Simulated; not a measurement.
```
! title: From HSE06 to G0W0: GeSb2Te4 (R3m)
! method: G0W0 on HSE06, plane waves, PAW; PAW set soft_1 (and 1 further level or step)
! program: unnamed code
! settings of one run: cutoff 420 eV, 4×4×4 k-mesh, PAW set soft 1, empty bands 477, screening cutoff 96 eV, screening contour deformation, QP bands (v2, c2)
! cost: 2 runs, 5.7 min in all on 1 × NVIDIA H100 80GB HBM3 (shared by 6 runs) with 2 threads of AMD EPYC 7R13 (Zen 3), shared host (the runs of this entry)
! notes: In doubt: masses and optical values from hybrid runs of this build are listed as unsure (in some of the runs), which bears on the screening that GW takes from such a start. The program’s warnings: metallic iterate. The cell and positions are those that the Materials Project relaxed with its own functionals (PBE, PBE+U or r2SCAN), kept fixed. Limits: mesh may overstate the screening; no spin-orbit coupling. Two runs of this series at another level, not shown as steps, test spin-orbit coupling. PBE+SOC against PBE: 0.022 − 0.285 = −0.263 eV. Mesh, set of files and cutoff are the same, but the valence top and conduction bottom lie at other k points, so this need not be the shift of one pair of states. [rest of the remark cut]
! HSE06 gap over mesh and listed points: 0.390 eV, from k = (0.500, 0.500, 0.500) to k = (0.533, 0.467, 0.500)
! G0W0@HSE06 gap over 10 of 13 irreducible mesh points: 0.435 eV, direct, at k = (-0.500, -0.500, -0.500)
! GW settings: 4×4×4 mesh, 477 empty bands, screening to 96 eV, PAW set soft_1 files
! known limits: finite bands, screening cutoff and k mesh; no spin-orbit coupling in G0W0; large ε∞ on the G0W0 mesh
CELL_PARAMETERS angstrom
2.15473 1.24403 13.89708
-2.15473 1.24403 13.89708
0.00000 -2.48807 13.89708
ATOMIC_POSITIONS crystal
Ge 0.57046 0.57046 0.57046
Sb 0.42653 0.42653 0.42653
Sb 0.99799 0.99799 0.99799
Te 0.86977 0.86977 0.86977
Te 0.13417 0.13417 0.13417
Te 0.71137 0.71137 0.71137
Te 0.28972 0.28972 0.28972
```

[Paths, hosts, dates, memory and timing lines, banners, echoed tables and standing remarks are left out of the program output.]

[Logs are printed without paths, hosts, clocks, repeated set-up lines and the standing remarks that a program may print on its own settings, such as how far it seeks lower states.]

[Runs of the session that timed out or met a known fault of the program may be left out.]

[Cells called generated may have been cut or substituted from an entry of the Crystallography Open Database or the Materials Project.]

[Hosts, paths, dates, database ids (printed as entryN), source tags and the programs' standing remarks are cut or masked in the printed files.]
